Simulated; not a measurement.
# HfS2 (P-3m1): phonons against volume

Aim: how the vibrations of HfS2 shift with volume, and the expansion that follows. The starting cell is a computed one from a database.

Method: DFT PBEsol, scalar-relativistic, plane waves, PAW; PAW set soft_1.

**What experiment says.**

For HfS2, 1T layered (bulk crystal), “Stress-Tuned Optical Transitions in Layered 1T-MX2 (M=Hf, Zr, Sn; X=S, Se) Crystals” (2022, pmc:9565717) quotes earlier work: lattice constant a (a, quoted experimental value) 3.63 Å [Literature value; measurement temperature not stated.]; lattice constant c (c, quoted experimental value) 5.86 Å [Literature value; measurement temperature not stated.].

### 1. The starting structure

It takes space group P-3m1 (No. 164, trigonal). The conventional cell has a = 3.640 Å, b = 3.640 Å, c = 6.056 Å, α = 90.00°, β = 90.00°, γ = 120.00°. Nearest to Hf lie 6 S at 2.54 Å. Nearest to S lie 3 Hf at 2.54 Å. Farther neighbours and most contacts between anions are not listed.

### 2. A first coarse run

A cheap single point shows whether the cell is a metal or an insulator and how far it is from rest; that sets the k-mesh and the occupations of what follows.

Input file input.yaml:

```yaml
crystal:
  lattice:
    - [3.63966418, 0.0, 0.0]
    - [-1.81983209, 3.1520416411, 0.0]
    - [0.0, 0.0, 6.05556247]
  atoms:
    - { symbol: Hf, position: [0.0, 0.0, 0.0] }
    - { symbol: S, position: [0.66666667, 0.33333333, 0.76395205] }
    - { symbol: S, position: [0.33333333, 0.66666667, 0.23604795] }
kpoints:
  mp_grid: { grid: [6, 6, 4] }
hamiltonian:
  xc: pbesol
  pseudopotentials: { kind: paw, paw: { folder: soft_1 }, xc_functional: pbe }
scf:
  occupations: { method: gaussian, width: 0.1 }
  lower_state_search: "off"
output:
  forces: true
  stress: true
  eigenvalues: true
```

Launch:

```sh
dft run input.yaml --threads 18 --pin off --max-ram 92160MiB --backend cuda --events-out ev --progress --plain --runs-dir out --max-vram 78GiB
```

Numbers of over 12 decimals in the logs are rounded to 6 here.

Output:

```text
Engine: dft, aarch64-unknown-linux-gnu
Pseudopotentials: kind: paw
Pseudopotential: Hf, paw, valence charge 26, recommended cutoff 420 eV (normal), soft_1/Hf.paw
Pseudopotential: S, paw, valence charge 6, recommended cutoff 420 eV (normal), soft_1/S.paw
Functional definition: PBEsol
  exchange = pbesol_x
  correlation = pbesol_c
device memory: the entry about to start is reckoned to put 1.0 GiB on a device that reports 171.4 GiB free (of which the cap on the GPU budget leaves the run 78.0 GiB)
GPU FFT provider: cuFFT
GPU libraries: cuBLAS 13.8.1, cuFFT 12.4.0, cuSOLVER 12.3.2
GPU matrix products: emulated (plane waves: as basis.precision tells), large ones in fixed point in workspaces of 1.00 GiB
Crystal: 3 atoms, lattice volume = 69.472 Å³
Basis set: ecut = 420 eV, 1317 PW (Γ), exchange–correlation on 50×50×90 points (8 copies of the dense FFT grid, shifted against one another)
Bands: 23, of which v1, the nominal top of the filled ones, is band 19 counted from 1 (18 counted from 0)
Symmetry: 12 space group operations
Space group: P-3m1 (ITA 164), of the structure as read, at distance tolerance 4.1e-5 Å
k-points: 24 of 144
Non-local potential: Hf, projectors of the file, l = 0: 3, l = 1: 2, l = 2: 2, l = 3: 3
Non-local potential: S, projectors of the file, l = 0: 2, l = 1: 2, l = 2: 1
PAW form: soft (Blöchl's): semilocal exchange-correlation on the pseudo side does not see the compensation charge
PAW frozen core: Hf, regenerated for the run's functional, and the local potential with it (the file was generated under x = pbe(κ = 0.804, μ = 0.219515), c = pbe(β = 0.066725))
PAW frozen core: S, regenerated for the run's functional, and the local potential with it (the file was generated under x = pbe(κ = 0.804, μ = 0.219515), c = pbe(β = 0.066725))
PAW one-centre angular grid: Hf, 590 points (default); XC on 64 Gauss nodes
PAW one-centre angular grid: S, 110 points (default); XC on 64 Gauss nodes
Initial density: superposition of atomic densities (chi_scale 0.1, normalization cell, long waves kept (reshape's long-wave potential 0.09 eV rms))
Initial wavefunctions: pseudopotential atomic-orbital guess
GPU buffer pool allocated for 28125 grid points (all kernels)
GPU transforms: local potential and band sums: pruned to the plane-wave sphere, on 25×25×45
Functional: x = pbesol(κ = 0.804, μ = 0.123457), c = pbesol(β = 0.046)
SCF iter   1: F=—  HF=-17374.953626 eV  |F-HF|=—  |Δ(HF+E_count)|=         —  Δρ=6.01e-2  dr2=7.45e0  ethr=3.10e-3  ⟨swp⟩=6.0  Hψ=2663  notcnv=0
preconditioner: auto → Resta (q_TF=auto, 2.467 Å⁻¹)  ε∞=4.9  [insulator: Δε(μ)=0.545 eV  Ē_g=12.306 eV  σ=0.100 eV  W_gap=1.00  n_scr=22 (ndim 8)  ℏωp=24.4 eV  f_vac=0.057  D(μ)=0.00/eV (n_scr^D=0)  ε∞_Penn≈4.9]
SCF iter   2: F=—  HF=-17373.520312 eV  |F-HF|=—  |Δ(HF+E_count)|=    1.43e0  Δρ=2.26e-2  dr2=5.91e-1  ethr=3.10e-3  ⟨swp⟩=3.1  Hψ=1291  notcnv=0
SCF iter   3: F=—  HF=-17373.348715 eV  |F-HF|=—  |Δ(HF+E_count)|=   1.72e-1  Δρ=1.10e-2  dr2=1.20e-1  ethr=1.56e-3  ⟨swp⟩=2.0  Hψ=1005  notcnv=0
SCF iter   4: F=—  HF=-17373.323879 eV  |F-HF|=—  |Δ(HF+E_count)|=   2.48e-2  Δρ=5.20e-3  dr2=2.05e-2  ethr=3.17e-4  ⟨swp⟩=2.0  Hψ=1104  notcnv=0
SCF iter   5: F=—  HF=-17373.323499 eV  |F-HF|=—  |Δ(HF+E_count)|=   3.80e-4  Δρ=1.69e-3  dr2=2.54e-3  ethr=5.40e-5  ⟨swp⟩=2.0  Hψ=900  notcnv=0
SCF iter   6: F=—  HF=-17373.324447 eV  |F-HF|=—  |Δ(HF+E_count)|=   9.48e-4  Δρ=4.52e-4  dr2=1.84e-4  ethr=6.68e-6  ⟨swp⟩=2.0  Hψ=904  notcnv=0
SCF iter   7: F=—  HF=-17373.324734 eV  |F-HF|=—  |Δ(HF+E_count)|=   2.87e-4  Δρ=1.26e-4  dr2=2.73e-5  ethr=4.84e-7  ⟨swp⟩=2.0  Hψ=1200  notcnv=0
SCF iter   8: F=—  HF=-17373.324815 eV  |F-HF|=—  |Δ(HF+E_count)|=   8.03e-5  Δρ=2.91e-5  dr2=6.72e-7  ethr=7.19e-8  ⟨swp⟩=2.0  Hψ=911  notcnv=0
SCF iter   9: F=-17373.324816 eV  HF=-17373.324816 eV  |F-HF|=1.14e-7  |Δ(HF+E_count)|=   1.49e-6  Δρ=8.22e-6  dr2=5.75e-8  ethr=2.63e-10  ⟨swp⟩=8.1  Hψ=3145  notcnv=0
SCF 1 converged in 9 iterations: F = -17373.324816 eV  dr2 = 5.75e-8
  greatest PAW one-centre occupation: 0.998 electrons in one spin orbital (limit 2), on the Hf atom at site 0 (counted from 0), in its partial waves of l = 0
SCF converged after 9 iterations
Free energy (F): -17373.324816 eV
Harris-Foulkes:  -17373.324816 eV  (|F-HF|=1.14e-7)
Internal energy: -17373.324816 eV  (E = F + TS)
E sigma→0 (E₀):  -17373.324816 eV
Fermi energy:    8.313155 eV
--- Per-component energies (eV) ---
  E_band       = -254.260649
  E_kinetic    = 615.721689
  E_local      = -9753.756359  (includes V_loc(G=0)·N_el)
  E_nonlocal   = 137.145611
  E_hartree    = 4623.402535
  E_xc         = -439.650536
  E_vxc        = -418.481572  (∫ρ·V_xc dr)
  E_paw        = -8761.258370  (= ΣΔE_a)
  E_vpaw       = -81.687929  (= ΣTr[D̂ρ^β])
  E_aug_tail   = 0.000092  (compensation charges beyond the density's cutoff)
  E_ewald      = -3796.304433
  E_core_change = 1.374955  (= ΣΔE_core)
  E_smearing   = -0.000000  (= −TS)
  E_closure    = 0.000000  (closes the sum)
  Σ components = -17373.324816   (vs F -17373.324816, Δ=0.00e0)
--- Forces (eV/Å), atoms counted from 1 ---
  atom   1  Hf     0.00000000     0.00000000    -0.00000000
  atom   2  S      0.00000000     0.00000000     0.01998812
  atom   3  S      0.00000000    -0.00000000    -0.01998812
  max |Σ_I F_I| component: 2.76e-25 eV/Å
--- Stress (GPa, compression-positive) ---
       -1.899890       0.000000       0.000000
        0.000000      -1.899890       0.000000
        0.000000       0.000000      -0.395166
  P = ⅓ Tr σ = -1.3983 GPa (-13.983 kbar)
--- Band table (eV; the first three rows and the last of 24) ---
  k-point 0: bands = [... 15 lower, 4.9978, 7.7234, 7.7568, 7.7568, 9.7182, 9.7182, 10.3958, 13.1081]
  k-point 1: bands = [... 15 lower, 5.0106, 6.9600, 7.7114, 7.7114, 9.7030, 9.7030, 10.5681, 13.4784]
  k-point 2: bands = [... 15 lower, 5.0236, 6.1499, 7.6666, 7.6666, 9.6876, 9.6876, 10.6482, 13.6452]
  k-point 23: bands = [... 15 lower, 4.1277, 5.7203, 6.0075, 6.0075, 10.4763, 11.1582, 11.1582, 13.9522]
```

It took 0.83 s on 1 × NVIDIA GB200 with 18 threads of Arm Neoverse V2, shared host; peak memory 1.1 GiB.

The column dr2 measures how far the density is from self-consistency, as an energy; F and HF (Harris–Foulkes) agree once it is small.

A gap read on the k-mesh alone can miss the band edges.

Numbers from this step:

```
pressure          : -1.398 GPa
gap on the k-mesh : 1.114 eV
volume per atom   : 23.16 Å³/atom
```

The start is under -1.4 GPa at this level and looks like an insulator or semiconductor on this mesh.

### 3. Relaxation

Phonons are second derivatives about a minimum, so cell and atoms are relaxed first, inside the symmetry of the start.

input.yaml, the sections that differ from step 2:

```yaml
kpoints:
  mp_grid: { grid: [9, 9, 6] }
scf:
  occupations: { method: gaussian, width: 0.02 }
  lower_state_search: "off"
relax:
  adjacent_minimum: "off"
  f_tol: 0.005
  max_steps: 80
  cell: { stress_tol: 0.05 }
# crystal, hamiltonian, output: as in step 2
```

Output:

```text
[...]
Crystal: 3 atoms, lattice volume = 69.472 Å³
Basis set: ecut = 420 eV, 1317 PW (Γ), exchange–correlation on 50×50×90 points (8 copies of the dense FFT grid, shifted against one another)
Bands: 23, of which v1, the nominal top of the filled ones, is band 19 counted from 1 (18 counted from 0)
Symmetry: 12 space group operations
[...]
k-points: 62 of 486
[...]
SCF iter   1: F=—  HF=-17374.970329 eV  |F-HF|=—  |Δ(HF+E_count)|=         —  Δρ=6.00e-2  dr2=7.46e0  ethr=3.10e-3  ⟨swp⟩=6.2  Hψ=6728  notcnv=0
[...]
SCF iter   2: F=—  HF=-17373.534527 eV  |F-HF|=—  |Δ(HF+E_count)|=    1.44e0  Δρ=2.26e-2  dr2=5.90e-1  ethr=3.10e-3  ⟨swp⟩=3.3  Hψ=3535  notcnv=0
[...]
SCF iter   9: F=-17373.335547 eV  HF=-17373.335546 eV  |F-HF|=1.11e-7  |Δ(HF+E_count)|=   1.40e-6  Δρ=8.14e-6  dr2=5.75e-8  ethr=2.63e-10  ⟨swp⟩=8.5  Hψ=8085  notcnv=0
SCF 1 converged in 9 iterations: F = -17373.335547 eV  dr2 = 5.75e-8
[...]
relax step   1: F+E_penalty+E_count = -17373.33554653 eV  Δ(F+E_penalty+E_count) = +0.000e0 eV  max|allowed force component| = 1.113e-2 eV/Å  Δτ_max = 0.0000 Å  P = -1.473 GPa  Ω = 69.472 Å³  (9 SCF iters, dr2 threshold 1.00e-7 eV, accepted)
[...]
Crystal: 3 atoms, lattice volume = 65.611 Å³
Basis set: ecut = 420 eV, 1287 PW (Γ), exchange–correlation on 50×50×90 points (8 copies of the dense FFT grid, shifted against one another)
[...]
iter 1 solved again at ethr=3.23e-4 eV; its pass at ethr=3.10e-3 eV (dr2=1.23e-1 eV) is discarded
[...]
SCF iter   2: F=—  HF=-17373.337915 eV  |F-HF|=—  |Δ(HF+E_count)|=   2.43e-2  Δρ=2.62e-3  dr2=1.19e-2  ethr=3.23e-4  ⟨swp⟩=2.6  Hψ=2080  notcnv=0
[...]
SCF iter   8: F=-17373.334451 eV  HF=-17373.334451 eV  |F-HF|=1.02e-8  |Δ(HF+E_count)|=   2.33e-7  Δρ=3.30e-6  dr2=1.08e-8  ethr=4.15e-10  ⟨swp⟩=6.0  Hψ=6830  notcnv=0
SCF 2 converged in 8 iterations: F = -17373.334451 eV  dr2 = 1.08e-8
relax step   2: F+E_penalty+E_count = -17373.33445084 eV  Δ(F+E_penalty+E_count) = +1.096e-3 eV  max|allowed force component| = 1.772e-1 eV/Å  Δτ_max = 0.0636 Å  P = +0.531 GPa  Ω = 65.611 Å³  energy of the carried Pulay correction = +8.935e-4 eV  (8 SCF iters, dr2 threshold 3.00e-7 eV, rejected (line search))
[...]
relax step   3: F+E_penalty+E_count = -17373.34804643 eV  Δ(F+E_penalty+E_count) = -1.250e-2 eV  max|allowed force component| = 1.442e-2 eV/Å  Δτ_max = 0.0298 Å  P = -0.022 GPa  Ω = 67.229 Å³  energy of the carried Pulay correction = +5.129e-4 eV  (10 SCF iters, accepted)
[...]
relax step   4: F+E_penalty+E_count = -17373.34837728 eV  Δ(F+E_penalty+E_count) = -3.308e-4 eV  max|allowed force component| = 1.887e-3 eV/Å  Δτ_max = 0.0081 Å  P = -0.015 GPa  Ω = 66.875 Å³  energy of the carried Pulay correction = +5.954e-4 eV  (7 SCF iters, dr2 threshold 1.30e-8 eV, accepted)
[...]
relax step   5: F+E_penalty+E_count = -17373.34859049 eV  Δ(F+E_penalty+E_count) = -2.132e-4 eV  max|allowed force component| = 5.497e-3 eV/Å  Δτ_max = 0.0080 Å  P = +0.001 GPa  Ω = 66.511 Å³  energy of the carried Pulay correction = +6.806e-4 eV  (6 SCF iters, dr2 threshold 3.21e-8 eV, accepted)
[...]
relax step   6: F+E_penalty+E_count = -17373.34860181 eV  Δ(F+E_penalty+E_count) = -1.132e-5 eV  max|allowed force component| = 1.626e-3 eV/Å  Δτ_max = 0.0002 Å  P = -0.001 GPa  Ω = 66.500 Å³  energy of the carried Pulay correction = +6.832e-4 eV  (5 SCF iters, dr2 threshold 1.89e-9 eV, accepted)
[...]
SCF iter   3: F=—  HF=-17373.347997 eV  |F-HF|=—  |Δ(HF+E_count)|=   2.92e-8  Δρ=1.59e-5  dr2=5.13e-8  ethr=5.09e-10  ⟨swp⟩=2.0  Hψ=2528  notcnv=0
[...]
SCF iter   7: F=-17373.347997 eV  HF=-17373.347997 eV  |F-HF|=1.46e-11  |Δ(HF+E_count)|=  1.46e-11  Δρ=1.61e-7  dr2=2.34e-11  ethr=1.00e-12  ⟨swp⟩=7.0  Hψ=7469  notcnv=0
SCF 7 converged in 7 iterations: F = -17373.347997 eV  dr2 = 2.34e-11
relax step   7: F+E_penalty+E_count = -17373.34799721 eV  Δ(F+E_penalty+E_count) = +6.046e-4 eV  max|allowed force component| = 1.144e-3 eV/Å  Δτ_max = 0.0000 Å  P = -0.006 GPa  Ω = 66.500 Å³  stress off target by 1.64e-2 GPa  SCF on the basis re-selected at this cell (its energy is not comparable with the rows above)  (7 SCF iters)
basis re-selected at this cell: Δ(F+E_penalty+E_count) = +6.046e-4 eV, ΔP = -0.005 GPa vs the last step (what re-selecting the basis moved, of the pressure what is left beyond the Pulay correction that the steps carried, after the strain that the cell walked since its last selection, with what the two solves' SCF thresholds leave and, on support functions, any second-order correction that the steps lacked; it is no measure of the basis error at this ecutwfc). The dense FFT grid was sized anew with the basis: this SCF ran on 25×25×40 points, the steps before it on 25×25×45, so part of this shift can come from that change (see relax.cell in the input reference). [rest of the remark cut]
SCF converged after 7 iterations
Free energy (F): -17373.347997 eV
[...]
Internal energy: -17373.347997 eV  (E = F + TS)
E sigma→0 (E₀):  -17373.347997 eV
Fermi energy:    8.917986 eV
[...]
--- Forces (eV/Å), atoms counted from 1 ---
  atom   1  Hf    -0.00000000    -0.00000000     0.00000000
  atom   2  S     -0.00000000    -0.00000000     0.00114366
  atom   3  S      0.00000000     0.00000000    -0.00114366
  max |Σ_I F_I| component: 2.17e-19 eV/Å
--- Stress (GPa, compression-positive) ---
       -0.000488       0.000000      -0.000000
        0.000000      -0.000488      -0.000000
       -0.000000      -0.000000      -0.016436
  P = ⅓ Tr σ = -0.0058 GPa (-0.058 kbar)
--- Band table (eV; the first three rows and the last of 62) ---
  k-point 0: bands = [... 15 lower, 5.6628, 8.4012, 8.4375, 8.4375, 10.3781, 10.3781, 10.9339, 13.8812]
  k-point 1: bands = [... 15 lower, 5.6714, 7.9475, 8.4068, 8.4068, 10.3683, 10.3683, 11.0809, 13.9816]
  k-point 2: bands = [... 15 lower, 5.6890, 7.0770, 8.3460, 8.3460, 10.3487, 10.3487, 11.2380, 14.1834]
  k-point 61: bands = [... 15 lower, 4.6471, 6.2064, 6.5652, 6.5652, 11.2250, 11.7428, 11.7428, 14.7399]
--- Relaxed structure (6 steps of the walk, 5 accepted, 1 SCFs on fresh bases) ---
  F+E_penalty+E_count = -17373.34799721 eV   max|allowed force component| = 1.144e-3 eV/Å   (the final SCF, on the basis selected at the relaxed cell)
  cell:  # Å, volume = 66.5001 Å³
    - [3.592967, 0, -8.232860951841796e-18]
    - [-1.796484, 3.111601, 4.116430475920902e-18]
    - [-1.3697583440484746e-17, 0, 5.948190]
  atoms:
    - { symbol: Hf, position: [0, 0, 0] }
    - { symbol: S, position: [0.666667, 0.333333, 0.756334] }
    - { symbol: S, position: [0.333333, 0.666667, 0.243666] }
```

Run time: 4.7 s. Hardware: 1 × NVIDIA GB200 with 18 threads; peak memory 1.1 GiB.

Relaxation path:

```tsv
step	energy less that of the first step (eV)	largest force component (eV/Å)	pressure (GPa)	volume (Å³)
1	0.0000	0.0111	-1.47	69.47
2	0.0011	0.1772	0.53	65.61
3	-0.0125	0.0144	-0.02	67.23
4	-0.0128	0.0019	-0.02	66.87
5	-0.0130	0.0055	0.00	66.51
6	-0.0131	0.0016	0.00	66.50
7*	-0.0125	0.0011	-0.01	66.50
```

Relaxation steps marked * repeat the geometry before them on a plane-wave basis chosen anew for their cell, so energy and pressure can jump there. Relaxation step 2 was tried and not accepted.

The run keeps the 12 symmetry operations that it works with, so distortions that break them were not tested.

```tsv
conventional cell, symmetrised	before	after	change
a (Å)	3.640	3.593	-1.3 %
b (Å)	3.640	3.593	-1.3 %
c (Å)	6.056	5.948	-1.8 %
volume (Å³/atom)	23.16	22.17	-4.3 %
```

The atoms that moved most (Å, as changes of fractional coordinates times the final cell):

```tsv
atom	dx	dy	dz	length
S2	0.000	0.000	-0.045	0.045
S3	0.000	0.000	0.045	0.045
```

The relaxed structure:

```
Hf S
1.0
     3.59297    0.00000    0.00000
    -1.79648    3.11160    0.00000
     0.00000    0.00000    5.94819
Hf S
1 2
Direct
  0.00000 0.00000 0.00000
  0.66667 0.33333 0.75633
  0.33333 0.66667 0.24367
```

Numbers from this step:

```
pressure          : -0.005804 GPa
gap on the k-mesh : 0.9612 eV
volume per atom   : 22.17 Å³/atom
```

The relaxation ends with a largest force component of 0.0011 eV/Å and a pressure of -0.01 GPa.

### 4. Tight relaxation

The thresholds are tightened for a last relaxation ahead of the phonons, and where mesh or smearing change with them the cell follows.

input.yaml, the sections that differ from step 3:

```yaml
crystal:
  lattice:
    - [3.592967257, 0.0, 0.0]
    - [-1.7964836285, 3.1116009196, 0.0]
    - [0.0, 0.0, 5.9481900939]
  atoms:
    - { symbol: Hf, position: [0.0, 0.0, 0.0] }
    - { symbol: S, position: [0.6666666667, 0.3333333333, 0.7563335256] }
    - { symbol: S, position: [0.3333333333, 0.6666666667, 0.2436664744] }
scf:
  occupations: { method: fixed }
  lower_state_search: "off"
relax:
  adjacent_minimum: "off"
  f_tol: 0.001
  max_steps: 60
  cell: { stress_tol: 0.01 }
# kpoints, hamiltonian, output: as in step 3
```

Output:

```text
[...]
Crystal: 3 atoms, lattice volume = 66.500 Å³
Basis set: ecut = 420 eV, 1291 PW (Γ), exchange–correlation on 50×50×80 points (8 copies of the dense FFT grid, shifted against one another)
Bands: 23, of which v1, the nominal top of the filled ones, is band 19 counted from 1 (18 counted from 0)
Symmetry: 12 space group operations
[...]
--- Relaxed structure (3 steps of the walk, 3 accepted, 1 SCFs on fresh bases) ---
[...]
cell:  # Å, volume = 66.4842 Å³
    - [3.593102, 0, -1.2723019709746823e-19]
    - [-1.796551, 3.111718, 0]
    - [-2.1063075276762346e-19, 0, 5.946323]
  atoms:
    - { symbol: Hf, position: [0, 0, 0.0] }
    - { symbol: S, position: [0.666667, 0.333333, 0.756291] }
    - { symbol: S, position: [0.333333, 0.666667, 0.243709] }
[key lines of the parts left out:]
SCF converged after 10 iterations
Free energy (F): -17373.347998 eV
Fermi energy:    8.441531 eV
P = ⅓ Tr σ = -0.0003 GPa (-0.003 kbar)
```

Run time: 2.7 s. Hardware: 1 × NVIDIA GB200 with 18 threads; peak memory 1.1 GiB.

Little changed from the start: no atom moved by 0.005 Å and no cell edge by 0.1 %.

Numbers from this step:

```
pressure          : -2.98e-4 GPa
gap on the k-mesh : 0.9613 eV
volume per atom   : 22.16 Å³/atom
```

The residual pressure is -3.0e-4 GPa, small enough for phonons.

[end of part 1 of 4]

[Logs are printed without paths, hosts, clocks, repeated set-up lines and the standing remarks that a program may print on its own settings, such as how far it seeks lower states.]

[Hosts, paths, dates, database ids (printed as entryN), source tags and the programs' standing remarks are cut or masked in the printed files.]

[A step with changed settings may run another functional than the one named; its input shows which.]

[Of the runs on displaced cells, only some may be shown.]
